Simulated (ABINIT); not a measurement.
# BN (P6_3/mmc): G0W0 with ABINIT, start to end, part 3 of 3

How does a plane-wave GW calculation on BN (P6_3/mmc) run from the first input to the gap?

ABINIT 10.8.3; PBE and many-body steps on it, plane waves. Known limits of the many-body steps: not at the basis limit; coarse k mesh.

So far. Step 4 (Empty states on the mesh, 6×6×2 mesh, 74 bands): On this mesh the gap is 4.314 eV. Step 5 (Screening, 6×6×2 mesh, 66 bands, screening to 136.1 eV): Local fields lower ε∞ by 7 %. On a Γ-centred mesh this coarse the value itself is usually too large, while a short band sum pulls it down.

## (6) Self-energy, 6×6×2 mesh, 66 bands, screening to 136.1 eV

The self-energy is evaluated for the states that the input lists, and the levels follow from it, in one-shot runs by the linearised quasiparticle equation.

This step: G0W0 on PBE, plane waves, norm-conserving pseudopotentials.

Contents of run.abi:

```
acell 3*1.0 Angstrom
rprim 
  2.503989999987 0.000000000003 0.000000000000
  -1.251994999996 2.168518950810 0.000000000000
  0.000000000000 0.000000000000 6.661200000000
ntypat 2
znucl 5 7
natom 4
typat 1 1 2 2
xred 
  0.333333333333 0.666666666667 0.250000000000
  0.666666666667 0.333333333333 0.750000000000
  0.333333333333 0.666666666667 0.750000000000
  0.666666666667 0.333333333333 0.250000000000
pp_dirpath "pseudos"
pseudos "B.upf, N.upf"
ecut 36
ngkpt 6 6 2
nshiftk 1
shiftk 0 0 0
kptopt 1
chksymbreak 0
istwfk *1
occopt 1
irdwfk 1
optdriver 4
nband 66
gwcalctyp 0
ecutsigx 36
symsigma 1
nkptgw 3
kptgw 
  0.3333333333 0.3333333333 0.5000000000
  0.5000000000 0.0000000000 0.0000000000
  0.0000000000 0.0000000000 0.0000000000
bdgw 
  7 10
  7 10
  7 10
ecuteps 5
irdscr 1
ppmodel 1
indata_prefix "in"
outdata_prefix "out"
tmpdata_prefix "tmp"
```

On the command line:

```
> OMP_NUM_THREADS=1 mpirun -n 8 abinit run.abi > log
```

Numbers of over 12 decimals in the logs are rounded to 6 here.

What it wrote:

```text
.Version 10.8.3 of ABINIT. v10.8.2 released Aug 2026.

 Symmetries : space group P6_3/m m c (#194); Bravais hP (primitive hexag.)
[... echo of the input left out ...]
== DATASET  1 ==================================================================
-   mpi_nproc: 8, omp_nthreads: 1 (-1 if OMP is not activated)

--- !DatasetInfo
iteration_state: {dtset: 1, }
dimensions: {natom: 4, nkpt: 14, mband: 66, nsppol: 1, nspinor: 1, nspden: 1, mpw: 2542, }
cutoff_energies: {ecut:  36.0, pawecutdg:  -1.0, }
electrons: {nelect:   1.60000000E+01, charge:   0.00000000E+00, occopt:   1.00000000E+00, tsmear:   1.00000000E-02, }

 SIGMA: Calculation of the GW corrections

 Based on a program developped by R.W. Godby, V. Olevano, G. Onida, and L. Reining.
 Incorporated in ABINIT by V. Olevano, G.-M. Rignanese, and M. Torrent.
.Using double precision arithmetic ; gwpc =  8

[... cell and pseudopotentials left out ...]
--------------------------------------------------------------------------------

 ==== K-mesh for the wavefunctions ====
 Number of points in the irreducible wedge :    14
[... list of points left out ...]
 Together with 24 symmetry operations and time-reversal symmetry
 yields    72 points in the full Brillouin Zone.

 ==== Q-mesh for screening function ====
 Number of points in the irreducible wedge :    14
[... list of points left out ...]
 Together with 24 symmetry operations and time-reversal symmetry
 yields    72 points in the full Brillouin Zone.

 vcoul_init : cutoff-mode = AUXILIARY_FUNCTION
 q-points for optical limit:   1
     1)      0.000010    0.000020    0.000030
 setmesh: FFT mesh size selected  =    24x   24x   72
          total number of points  =        41472

 Number of electrons calculated from density =   16.0000; Expected =   16.0000
 average of density, n =  0.065550
 r_s =    1.5386
 omega_plasma =   24.6969 [eV]

 === KS Band Gaps ===
  >>>> For spin  1
   Minimum direct gap =   4.6696 [eV], located at k-point      :   0.3333  0.3333  0.5000
   Fundamental gap    =   4.3142 [eV], Top of valence bands at :   0.3333  0.3333  0.5000
                                       Bottom of conduction at :   0.5000  0.0000  0.0000
 SIGMA fundamental parameters:
 PLASMON POLE MODEL  1
 number of plane-waves for SigmaX                 2481
 number of plane-waves for SigmaC and W            139
 number of plane-waves for wavefunctions          2481
 number of bands                                    66
 number of independent spin polarizations            1
 number of spinorial components                      1
 number of k-points in IBZ                          14
 number of q-points in IBZ                          14
 number of symmetry operations                      24
 number of k-points in BZ                           72
 number of q-points in BZ                           72
 number of frequencies for dSigma/dE                 9
 frequency step for dSigma/dE [eV]                0.25
 number of omega for Sigma on real axis              0
 max omega for Sigma on real axis  [eV]           0.00
 zcut for avoiding poles [eV]                     0.10

 EPSILON^-1 parameters (SCR file):
 dimension of the eps^-1 matrix on file            139
 dimension of the eps^-1 matrix used               139
 number of plane-waves for wavefunctions          2481
 number of bands                                    66
 number of q-points in IBZ                          14
 number of frequencies                               2
 number of real frequencies                          1
 number of imag frequencies                          1

 matrix elements of self-energy operator (all in [eV])

 Perturbative Calculation

--- !SelfEnergy_ee
iteration_state: {dtset: 1, }
kpoint     : [   0.333,    0.333,    0.500, ]
spin       : 1
KS_gap     :    4.670
QP_gap     :    6.046
Delta_QP_KS:    1.376
data: !SigmaeeData |
     Band     E0 <VxcDFT>   SigX SigC(E0)      Z dSigC/dE  Sig(E)    E-E0       E
        7   2.782 -16.631 -20.009   2.818   0.804  -0.244 -17.081  -0.450   2.331
        8   2.782 -16.631 -20.009   2.818   0.804  -0.244 -17.081  -0.450   2.331
        9   7.451 -10.920  -5.614  -4.189   0.829  -0.206  -9.994   0.926   8.377
       10   7.451 -10.920  -5.614  -4.189   0.829  -0.206  -9.994   0.926   8.377

--- !SelfEnergy_ee
iteration_state: {dtset: 1, }
kpoint     : [   0.500,    0.000,    0.000, ]
spin       : 1
KS_gap     :    4.750
QP_gap     :    6.062
Delta_QP_KS:    1.312
data: !SigmaeeData |
     Band     E0 <VxcDFT>   SigX SigC(E0)      Z dSigC/dE  Sig(E)    E-E0       E
        7   1.355 -14.859 -18.688   2.891   0.803  -0.245 -15.612  -0.754   0.602
        8   2.345 -16.390 -19.991   2.949   0.802  -0.247 -16.913  -0.524   1.822
        9   7.096 -10.292  -5.351  -3.999   0.837  -0.195  -9.504   0.788   7.884
       10   8.440 -12.487  -6.973  -4.098   0.823  -0.216 -11.322   1.165   9.605

--- !SelfEnergy_ee
iteration_state: {dtset: 1, }
kpoint     : [   0.000,    0.000,    0.000, ]
spin       : 1
KS_gap     :    6.581
QP_gap     :    7.527
Delta_QP_KS:    0.946
data: !SigmaeeData |
     Band     E0 <VxcDFT>   SigX SigC(E0)      Z dSigC/dE  Sig(E)    E-E0       E
        7   1.476 -18.428 -22.813   3.597   0.810  -0.234 -19.066  -0.638   0.838
        8   1.476 -18.428 -22.813   3.597   0.810  -0.234 -19.066  -0.638   0.838
        9   8.056  -8.606  -4.434  -3.809   0.850  -0.176  -8.298   0.308   8.365
       10  13.045 -13.670  -7.110  -4.731   0.805  -0.243 -12.199   1.472  14.517

== END DATASET(S) ==============================================================
================================================================================

 -outvars: echo values of variables after computation  --------
           etotal      0.0000000000E+00
            nband          66
             nkpt          14
          spgroup         194
 [... the other variables as echoed above ...]

 Calculation completed.
```

Run time: 4.1 s. Hardware: 8 MPI ranks of Arm Neoverse V2, shared host; peak memory 0.88 GiB; 31 s of CPU time.

This step gave:

```
G0W0 gap on the points computed              : 5.553 eV
starting gap on the mesh                     : 4.314 eV
k of the valence top                         : 0.3333, 0.3333, 0.5
k of the conduction bottom                   : 0.5, 0, 0
Z at the valence top                         : 0.804
Z at the conduction bottom                   : 0.837
least direct G0W0 gap on the computed points : 6.046 eV
```

The gap on the mesh goes from 4.31 eV to 5.55 eV, a correction of +1.24 eV. The start differs from the 4.43 eV found before because the two sample other k points.

Limits: finite bands, cutoff and mesh; coarse k mesh. v1 is the top filled band, c1 the lowest empty one. Levels before and after the correction, in eV, zero at the valence-band top of each column:

|  | conduction bottom | valence top |
| --- | --- | --- |
| Kohn-Sham | 4.31 | 0.00 |
| G0W0 | 5.55 | 0.00 |

|  | level | energy (eV) |
| --- | --- | --- |
| Kohn-Sham | (0.333 0.333 0.5) v2-v1 | 0.000 |
| Kohn-Sham | (0.333 0.333 0.5) c1-c2 | 4.670 |
| Kohn-Sham | (0.5 0 0) v2 | -1.427 |
| Kohn-Sham | (0.5 0 0) v1 | -0.436 |
| Kohn-Sham | (0.5 0 0) c1 | 4.314 |
| Kohn-Sham | (0.5 0 0) c2 | 5.659 |
| G0W0 | (0.333 0.333 0.5) v2-v1 | 0.000 |
| G0W0 | (0.333 0.333 0.5) c1-c2 | 6.046 |
| G0W0 | (0.5 0 0) v2 | -1.729 |
| G0W0 | (0.5 0 0) v1 | -0.509 |
| G0W0 | (0.5 0 0) c1 | 5.553 |
| G0W0 | (0.5 0 0) c2 | 7.274 |

## (7) Where the time went

Times are wall times on 8 MPI ranks of Arm Neoverse V2, shared host, good to a factor of about two.

| step | time | share | memory (GiB) |
| --- | --- | --- | --- |
| ground state | 6.9 s | 13 % | 0.54 |
| bands along the symmetry lines | 9.7 s | 18 % | 0.51 |
| empty states on the mesh | 25 s | 46 % | 3.2 |
| screening | 8.1 s | 15 % | 0.9 |
| self-energy | 4.1 s | 8 % | 0.88 |

## (8) Summary of results

```yaml
pbe_gap: 4.29 eV, indirect
g0w0_gap_on_the_mesh: 5.55 eV
g0w0_gap_over_the_zone_rigid_shift: 5.53 eV
gw_settings: 6×6×2 mesh, 66 bands, screening to 136.1 eV, Godby-Needs plasmon pole
known_limits: not at the basis limit; coarse k mesh
```

**Reading.** G0W0 moves the gap on the mesh from 4.31 eV to 5.55 eV (+1.24 eV), with Z of 0.80 and 0.84 at the edges. The mesh misses the band edges by 0.02 eV in all; a rigid shift gives 5.53 eV for the zone. Local fields lower the RPA ε∞ on this mesh from 4.55 to 4.24; a Γ-centred mesh this coarse tends to raise both, most where the direct gap is narrow, while a short band sum lowers them. Only 3 of the mesh's irreducible points were corrected, so a valley elsewhere could overtake. The dearest step here is «empty states on the mesh». Against experiment, by G0W0@PBE: the direct gap of 6.05 eV lies +0.07 eV from the measured 5.98 eV (exciton, quoted 2008). An exciton line or allowed optical edge lies below the quasiparticle gap by the binding energy; a forbidden edge can push the onset above it. The calculation has static nuclei and no excitons; a measured gap holds zero-point and thermal motion, which mostly lowers it. Bands and cutoff are finite, so the gap is not at the basis limit. The miss can reach some tenths of an eV and take either sign; the mesh is an error of its own. In the G0W0 run levels were corrected at 3 k points alone, so a gap called «on the mesh» is the least over those, and an edge elsewhere would be missed. The 6×6×2 mesh is coarse for this cell, which bears on the long-range parts of exchange and screening.

[Paths, hosts, dates, memory and timing lines, banners, echoed tables and standing remarks are left out of the program output.]

[Logs are printed without paths, hosts, clocks, repeated set-up lines and the standing remarks that a program may print on its own settings, such as how far it seeks lower states.]

[Runs of the session that timed out or met a known fault of the program may be left out.]

[Hosts, paths, dates, database ids (printed as entryN), source tags and the programs' standing remarks are cut or masked in the printed files.]

[G0W0 gaps are taken among the corrected bands and points alone; a level outside them can change the order at an edge.]

[Where the unnamed code stands beside ABINIT at settings called matched, ABINIT's density can come from a denser mesh and the files from another edition; pairs whose starting gaps differed by over 0.03 eV were left out, so agreement reads better than it is.]
